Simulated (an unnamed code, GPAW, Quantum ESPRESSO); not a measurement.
# Bilayer T-ZrS2: surface electronic structure, part 6 of 8

Wanted: the bands by layer, the work function or ionisation potential, and valence spectra of bilayer T-ZrS2.

unnamed code, Quantum ESPRESSO 7.5 and GPAW 26.7.0; DFT, PBEsol, plane-wave PAW, default files, scalar-relativistic (the session's first sound run).

So far. Step 4 (Layer-resolved bands, DOS and potential): The largest force component on a free atom is 0.082 eV/Å. The relaxation held a dispersion term that this run leaves out, so the two needn't agree; the term doesn't enter the levels.

## Step 9: The same cell in GPAW

This step: DFT, PBEsol, PAW datasets of GPAW, plane waves, scalar-relativistic (GPAW 26.7.0).

GPAW, with its own PAW datasets and plane waves, is a further check on the main run's cell.

File run.py:

```python
import json
import numpy as np
from ase import Atoms
from ase.parallel import paropen
from gpaw import GPAW, PW, FermiDirac, Mixer, MixerDif, setup_paths

setup_paths.insert(0, '.')
atoms = Atoms(['S', 'Zr', 'S', 'S', 'Zr', 'S'],
              cell=[[3.629999, -0.0, 0.0], [-1.815, 3.143671, 0.0], [0.0, 0.0, 23.76564]],
              scaled_positions=[[0.333333, 0.666667, 0.677561], [-0.0, 0.0, 0.616846], [0.666667, 0.333333, 0.556129], [0.333333, 0.666667, 0.443871], [0.0, -0.0, 0.383154], [0.666667, 0.333333, 0.322439]],
              pbc=(True, True, True))
params = dict(mode=PW(420),
              xc='PBEsol',
              kpts={'size': (12, 12, 1), 'gamma': True},
              occupations=FermiDirac(0.02),
              nbands=-9,
              maxiter=200,
              txt='gs.txt',
              mixer=Mixer(0.05, 8, 80))
atoms.calc = calc = GPAW(**params)
atoms.get_potential_energy()
ef = calc.get_fermi_level()
nk, ns = len(calc.get_ibz_k_points()), calc.get_number_of_spins()
out = dict(free=atoms.get_potential_energy(force_consistent=True), ef=ef, nel=calc.get_number_of_electrons(), cell=atoms.cell[:], frac=atoms.get_scaled_positions(wrap=False),
           eig=[[calc.get_eigenvalues(k, s) for k in range(nk)] for s in range(ns)], forces=atoms.get_forces(apply_constraint=False))
out['v'] = calc.get_electrostatic_potential().mean(axis=(0, 1))
out['site_potential'] = calc.get_atomic_electrostatic_potentials()
dos = calc.dos(shift_fermi_level=False)
e = ef + np.arange(-30, 12, 0.05)
out['e'], out['dos'] = e - ef, dos.raw_dos(e, width=0.12)
kpts = [[0.333333, 0.333333, 0.0], [0.316667, 0.316667, 0.0], [0.3, 0.3, 0.0], [0.283333, 0.283333, 0.0], ..., [0.35, 0.3, 0.0]]  # list cut here
bands = calc.fixed_density(kpts=kpts, symmetry='off', txt='bands.txt', convergence={'bands': -2})
out['band_e'] = [[bands.get_eigenvalues(k, s) for k in range(len(kpts))] for s in range(ns)]
bands.write('bands.gpw', mode='all')
with paropen('out.json', 'w') as f:
    json.dump(out, f, default=lambda a: a.tolist())
```

Launch:

```sh
$ gpaw-setup -f PBEsol S > setup.log
$ gpaw-setup -f PBEsol Zr > setup.log
$ OMP_NUM_THREADS=1 mpirun -n 8 gpaw python run.py > run.log
```

Numbers of over 12 decimals in the logs are rounded to 6 here.

The log of the run:

```text
__  _  _
 | _ |_)|_||  |
 |__||  | ||/\| - 26.7.0

units:  Angstrom and eV
cores:  8
OpenMP: True

Versions:

Paths:

Git-hashes:

OMP_NUM_THREADS: 1

Environment variables:
  GPAW_CPUPY:          False
  GPAW_DEBUG:          False
  GPAW_MPI_BACKEND:    cgpaw
  GPAW_MPI_OPTIONS:    None
  GPAW_NO_C_EXTENSION: False
  GPAW_NO_GPU_MPI:     False
  GPAW_TRACE:          False
  GPAW_USE_GPUS:       False

Input parameters:
  mode=PW(ecut=420.0),
  kpts=MonkhorstPack(size=(12, 12, 1), gamma=True),
  maxiter=200,
  mixer=Pulay(name='pulay', nmaxold=8, beta=0.05, weight=80, sigma=0.015, g_ss=None),
  nbands=-9,
  occupations=Occupations(name='fermi-dirac', width=0.02, fixmagmom=False),
  xc=XC(name='PBEsol')

Diagonalizing LCAO Hamiltonian
Converting LCAO to pw mode

         S

       Zr
            S

         S

       Zr
            S

Atoms  # Å, Bohr magnetons
|   | symbol |         x |        y |         z |    initial magnetic moments |
|---|--------|-----------|----------|-----------|-----------------------------|
| 0 |      S | -0.000002 | 2.095782 | 16.102671 | ( 0.0000,  0.0000,  0.0000) |
| 1 |     Zr |  0.000000 | 0.000000 | 14.659740 | ( 0.0000,  0.0000,  0.0000) |
| 2 |      S |  1.815001 | 1.047889 | 13.216762 | ( 0.0000,  0.0000,  0.0000) |
| 3 |      S | -0.000002 | 2.095782 | 10.548878 | ( 0.0000,  0.0000,  0.0000) |
| 4 |     Zr |  0.000000 | 0.000000 |  9.105900 | ( 0.0000,  0.0000,  0.0000) |
| 5 |      S |  1.815001 | 1.047889 |  7.662969 | ( 0.0000,  0.0000,  0.0000) |

Unit cell  # Å
| periodic |         x |         y |         z |   lengths |     angles |
|----------|-----------|-----------|-----------|-----------|------------|
|      yes |  3.629999 | -0.000000 |  0.000000 |  3.629999 |  90.000000 |
|      yes | -1.815000 |  3.143671 |  0.000000 |  3.629999 |  90.000000 |
|      yes |  0.000000 |  0.000000 | 23.765640 | 23.765640 | 120.000010 |

Number of symmetries: 2
Symmetry operations  # r_c * U_cc + t_c -> r_c
|   | kind |            matrix            |
|---|------|------------------------------|
| 0 |  E   |  1, 0, 0,  0, 1, 0,  0, 0, 1 |
| 1 |  i   | -1, 0, 0,  0,-1, 0,  0, 0,-1 |

BZ-sampling:
  Number of BZ points: 144
  Number of IBZ points: 74

  Monkhorst-Pack size: [12, 12, 1]
  Monkhorst-Pack shift: [0.041667, 0.041667, 0.0]

K-points  # in reciprocal-cell coordinates
|     |                                coordinates |     weight |
|-----|--------------------------------------------|------------|
|   0 | ( -0.00000000,  -0.00000000,   0.00000000) | 0.00694444 |
|   1 | ( -0.00000000,   0.08333333,   0.00000000) | 0.01388889 |
|   2 | ( -0.00000000,   0.16666667,   0.00000000) | 0.01388889 |
|   3 | ( -0.00000000,   0.25000000,   0.00000000) | 0.01388889 |
|   4 | ( -0.00000000,   0.33333333,   0.00000000) | 0.01388889 |
|   5 | ( -0.00000000,   0.41666667,   0.00000000) | 0.01388889 |
|   6 | ( -0.00000000,   0.50000000,   0.00000000) | 0.00694444 |
|   7 | (  0.08333333,  -0.41666667,   0.00000000) | 0.01388889 |
|   8 | (  0.08333333,  -0.33333333,   0.00000000) | 0.01388889 |
|   9 | (  0.08333333,  -0.25000000,   0.00000000) | 0.01388889 |
| ... |                                            |            |
|  73 | (  0.50000000,   0.50000000,   0.00000000) | 0.00694444 |

Plane wave coefficients: 5358
Cutoff: 420.0 eV

Spin-components: 1 (collinear spins)
Bands:           33
Projectors:      32
Spin-degeneracy: 2
Datatype:        complex128

  Storage: CPU
  Wave functions: 203_760_480 bytes (25_470_060 per core)
  Projectors: 160_538_560 bytes (20_067_320 per core)

Parallelization:
  kpt:    8
  domain: 1
  band:   1

Density:
  Valence electrons: 48.0
  Components: 1
  Grid points: [ 18  18 120]
  Charge: 0.0  # |e|

Potential:
  Grid points: [ 18  18 120]

species:
  S:
    name:    Sulfur
    Z:       16.0
    valence: 6
    core:    10
    charge:  0.0  # [|e|]
    compensation charges:
      type: gauss
      rc: 0.24  # [Å]
      lmax: 2
    cutoffs:
      filter: 1.77  # [Å]
      core: 1.66  # [Å]
    projectors
    | kind |    occ | energy [eV] | rcut [Å] |
    |------|--------|-------------|----------|
    |   3s |  2.000 |     -17.192 |    0.974 |
    |   3p |  4.000 |      -6.978 |    0.979 |
    |    s |        |      10.020 |    0.974 |
    |    p |        |      20.234 |    0.979 |
    |    d |        |       0.000 |    0.900 |

    Using partial waves for S as LCAO basis

  Zr:
    name:    Zirconium
    Z:       40.0
    valence: 12
    core:    28
    charge:  0.0  # [|e|]
    compensation charges:
      type: gauss
      rc: 0.40  # [Å]
      lmax: 2
    cutoffs:
      filter: 2.39  # [Å]
      core: 1.59  # [Å]
    projectors
    | kind |    occ | energy [eV] | rcut [Å] |
    |------|--------|-------------|----------|
    |   4s |  2.000 |     -54.429 |    1.323 |
    |   5s |  2.000 |      -4.463 |    1.323 |
    |   4p |  6.000 |     -32.434 |    1.334 |
    |   5p |  0.000 |      -1.454 |    1.334 |
    |   4d |  2.000 |      -3.613 |    1.244 |
    |    d |        |      23.598 |    1.244 |

    Using partial waves for Zr as LCAO basis

Reference energy: -239036.499080  # eV

eigensolver:
  PPCG
  Converge bands: occupied
  niter=2

density mixing:
  Pulay-Mixer
  Linear mixing parameters: 0.05
  Old densities: 8
  Fourier metric: weight=80, sigma=0.015

occupation numbers:
  Fermi-Dirac:
    width: 0.0200  # eV

poisson solver:
  ecut: 3360.0  # eV

xc functional:
  name: PBEsol with 2 nearest neighbor stencil

convergence criteria:
- Maximum [total energy] change in last 3 cyles: 0.0005 eV / valence electron
- Maximum integral of absolute [dens]ity change: 0.0001 electrons / valence electron
- Maximum integral of absolute [eigenst]ate change: 4e-08 eV^2 / valence electron
maximum number of iterations: 200

SCF iterations
|iter     |      energy | eigst |  dens |
|---------|-------------|-------|-------|
|iter:   1|  -43.982279 | +0.33 |       |
|iter:   2|  -43.746059 | -1.31 | -1.05 |
|iter:   3|  -42.810576 | -1.17 | -1.10 |
|iter:   4|  -42.685137 | -1.80 | -1.37 |
|iter:   5|  -42.656212 | -1.52 | -1.51 |
|iter:   6|  -42.679110 | -2.16 | -1.72 |
|iter:   7|  -42.649538 | -2.47 | -1.82 |
|iter:   8|  -42.650260 | -3.52 | -2.44 |
|iter:   9|  -42.649458c| -4.08 | -2.71 |
|iter:  10|  -42.649367c| -4.63 | -2.95 |
|iter:  11|  -42.649342c| -5.28 | -3.35 |
|iter:  12|  -42.649343c| -6.03 | -3.64 |
|iter:  13|  -42.649340c| -6.55 | -3.92 |
|iter:  14|  -42.649341c| -7.13 | -4.16c|
|iter:  15|  -42.649341c| -7.54c| -4.39c|

Converged in 15 steps
Energy contributions relative to reference atoms: (reference = -239036.499080)

Energy contributions:
  Kinetic:          38.841641
  Coulomb:         -44.686031
  Zero:              0.542225
  External:          0.000000
  Xc:              -37.347176
  Entropy:          -0.000000
  Spinorbit:         0.000000
  ----------------------------
  Free energy:     -42.649341
  Extrapolated:    -42.649341

dipole moment: (-13.263394, -22.972876, 0.000014)  # |e|*Ang

Fermi level: -0.171
Eigenvalues  # (at kpt = [-0.000, -0.000, 0.000])
| band index |      eig [eV] | occ [0-2] |
|------------|---------------|-----------|
|          0 |       -49.402 |     2.000 |
|        ... |               |           |
|         16 |        -3.424 |     2.000 |
|         17 |        -3.424 |     2.000 |
|         18 |        -2.124 |     2.000 |
|         19 |        -0.935 |     2.000 |
|         20 |        -0.826 |     2.000 |
|         21 |        -0.826 |     2.000 |
|         22 |        -0.689 |     2.000 |
|         23 |        -0.689 |     2.000 |
|         24 |         0.877 |     0.000 |
|         25 |         0.877 |     0.000 |
|         26 |         0.914 |     0.000 |
|         27 |         0.914 |     0.000 |
|         28 |         1.789 |     0.000 |
|         29 |         2.008 |     0.000 |
|         30 |         4.394 |     0.000 |
|         31 |         4.394 |     0.000 |
|         32 |         4.748 |     0.000 |

Gap: 0.963 eV
Transition (v -> c):
  (s=0, k=0, n=23, [-0.00, -0.00, 0.00]) -> (s=0, k=73, n=24, [0.50, 0.50, 0.00])
Direct/indirect transitions are different
Direct gap: 1.566 eV
Transition at: (s=0, k=0, n=23, [-0.00, -0.00, 0.00])

Forces  # eV/Ang
|        x |        y |        z |
|----------|----------|----------|
|  0.00001 |  0.00001 |  0.05241 |  # S    0
|  0.00000 | -0.00000 |  0.08209 |  # Zr   1
| -0.00001 | -0.00001 |  0.03089 |  # S    2
|  0.00001 |  0.00001 | -0.03089 |  # S    3
| -0.00000 |  0.00000 | -0.08209 |  # Zr   4
| -0.00001 | -0.00001 | -0.05241 |  # S    5

```

This step gave:

| Property | Result |
| --- | --- |
| free energy | -42.65 eV |
| Fermi energy | -0.1714 eV |
| gap on the k-mesh | 0.9634 eV |
| ionisation potential, upper face | 6.361 eV |
| upper vacuum level less the lowest empty level (Kohn–Sham affinity) | 5.398 eV |
| ionisation potential, lower face | 6.361 eV |

A(k,E), total over k along the path and E. Zero: valence-band maximum.

Ten even steps from '0' (0.0 eV⁻¹) to '9' (6.0 eV⁻¹), each cell a mean:
```
000022222210001222100000000000
000233200000000000012345431000
775322343100000123578765679987
444432102344334446521000000134
555666777322223541000000000355
000012234799998543100000024200
000000000001110012445444430000
000000000000000000000001000000
000000001226973221000000000000
000003443587468655322111000000
012453125751014635676777643100
775213555202220241012333465567
988998541000000025344444569999
124654467779997667877889854531
864347866542224555653333344468
887775332222222223344200011478
000000001222222221113433345310
000000000000000000000012200000
000000000000000000000000000000
000000000000000000000000000000
000000000000000000000000000000
000000000000000000000000000000
```
Columns: k along the path (Å⁻¹) from 0 to 2.73; rows upwards: E (eV) from -7.18 to 4.62.

Peaks of A(k,E) at the labelled points: for each region the eleven nearest the zero at most, each over 6 % of that point's highest, and the highest may be left out; weight and spread sum the levels within three half widths or 0.3 eV, so near peaks share levels. Peaks of the spectral function, the first 40 of 84 rows:

```
point  weight on  E (eV)  A (1/eV)  weight near the peak  rms spread of levels (eV)
    K      total   -3.62     9.764                     5                      0.114
    K      total   -3.38     10.54                     6                      0.175
    K      total   -3.12     5.147                     3                       0.12
    K      total   -1.98     10.81                     5                      0.097
    K      total    -1.8     10.48                     5                      0.097
    K      total   -1.44      4.69                     1                          0
    K      total    2.34     6.265                     2                      0.044
    K      total    3.02     8.926                     4                      0.117
    K      total    3.24     8.808                     4                      0.117
    K        top   -3.38     4.217                 1.703                      0.152
    K        top   -3.12     1.686                  1.25                      0.111
    K        top      -2     3.816                 1.649                      0.096
    K        top    -1.8      3.18                 1.649                      0.096
    K        top   -1.44      1.12                 0.225                          0
    K        top    2.34     2.412                  0.77                      0.044
    K        top    3.02     3.439                  1.54                      0.117
    K        top    3.24     3.386                  1.54                      0.117
    K     middle   -3.62     6.549                 2.231                      0.082
    K     middle   -3.12     1.775                   0.5                      0.114
    K     middle    -1.8     4.116                 1.701                      0.096
    K     middle   -1.44     2.451                 0.551                          0
    K     middle    2.32     1.443                 0.459                      0.044
    K     middle    3.02     2.047                  0.92                      0.117
    K     middle    3.24     2.037                  0.92                      0.117
    Γ      total   -4.38     4.039                     1                          0
    Γ      total   -3.58     4.178                     1                          0
    Γ      total   -2.76     14.91                     4                      0.021
    Γ      total   -1.44     4.099                     1                          0
    Γ      total   -0.14     11.39                     5                      0.094
    Γ      total   -0.02     10.52                     5                      0.094
    Γ      total    1.58     15.14                     4                      0.018
    Γ      total    2.48     4.601                     2                       0.11
    Γ      total     2.7     4.553                     2                       0.11
    Γ        top   -4.38      1.22                 0.301                          0
    Γ        top   -3.58      1.62                 0.391                          0
    Γ        top   -2.76     4.979                 1.336                      0.021
    Γ        top   -1.44     1.372                 0.336                          0
    Γ        top   -0.14     3.108                 1.371                      0.095
    Γ        top   -0.02     2.835                 1.371                      0.095
    Γ        top    1.58     5.857                  1.55                      0.018
```

The planar mean, electrostatic potential oscillates, so the rows of the table below give means over windows of 1 Å about each position, cut where the curve ends. Its maxima inside the range that stand out by 2 % of the span (Å: eV): 8.3: -5.66, 9.9: -5.68, 11.9: 5.21, 13.9: -5.68, 15.4: -5.66. Its minima: 7.7: -13.2, 9.1: -16.9, 10.5: -13.3, 13.3: -13.3, 14.7: -16.9, 16.0: -13.2.

From the valence-band maximum. The planar mean, electrostatic potential by z; means over each step:

```
z (Å)  planar mean, electrostatic potential (eV)
    0                                       6.36
    1                                       6.36
    2                                       6.36
    3                                       6.36
    4                                       6.36
    5                                       6.35
    6                                       6.06
    7                                    -0.0296
    8                                      -9.03
    9                                      -13.5
   10                                      -8.40
   11                                      -3.75
   12                                       4.49
   13                                      -7.23
   14                                      -8.87
   15                                      -11.8
   16                                      -9.27
   17                                       2.99
   18                                       6.22
   19                                       6.36
   20                                       6.36
   21                                       6.36
   22                                       6.36
   23                                       6.36
```

The DOS has structure finer than the step of the table below, so its rows give means over 0.5 eV, whole bins alone (the curve runs from -14.0 to 4.32 eV). Peaks (eV: height): -11.28: 11.3, -3.88: 5.70, -3.38: 8.54, -2.48: 10.9, -2.08: 9.05, -1.18: 7.51, 3.62: 8.81.

DOS against E, zero at the valence-band maximum; means over each step:

```
E (eV)  DOS (states/eV/cell)
 -13.5                     0
 -13.0                0.0589
 -12.5                  1.04
 -12.0                  2.87
 -11.5                  9.32
 -11.0                  2.72
 -10.5                7.0e-5
 -10.0                     0
  -9.5                     0
  -9.0                     0
  -8.5                     0
  -8.0                     0
  -7.5                     0
  -7.0                     0
  -6.5                     0
  -6.0                     0
  -5.5                     0
  -5.0               0.00530
  -4.5                  1.45
  -4.0                  4.36
  -3.5                  6.08
  -3.0                  5.64
  -2.5                  8.94
  -2.0                  6.75
  -1.5                  4.90
  -1.0                  5.78
  -0.5                  3.18
   0.0                 0.919
   0.5               0.00309
   1.0                  1.10
   1.5                  3.61
   2.0                  3.88
   2.5                  2.82
   3.0                  4.90
   3.5                  7.14
   4.0                 0.537
```

Levels are drawn here with a half width of 0.08 eV, so heights of A(k,E) don't compare between steps with other widths.

(Continued in part 7 of 8.)

[Logs are printed without paths, hosts, clocks, repeated set-up lines and the standing remarks that a program may print on its own settings, such as how far it seeks lower states.]

[Hosts, paths, dates, database ids (printed as entryN), source tags and the programs' standing remarks are cut or masked in the printed files.]

[Maps of the electrostatic potential energy from the unnamed code leave out the sawtooth potential of an applied field or a dipole correction, so their vacuum need not be flat; work functions include it.]
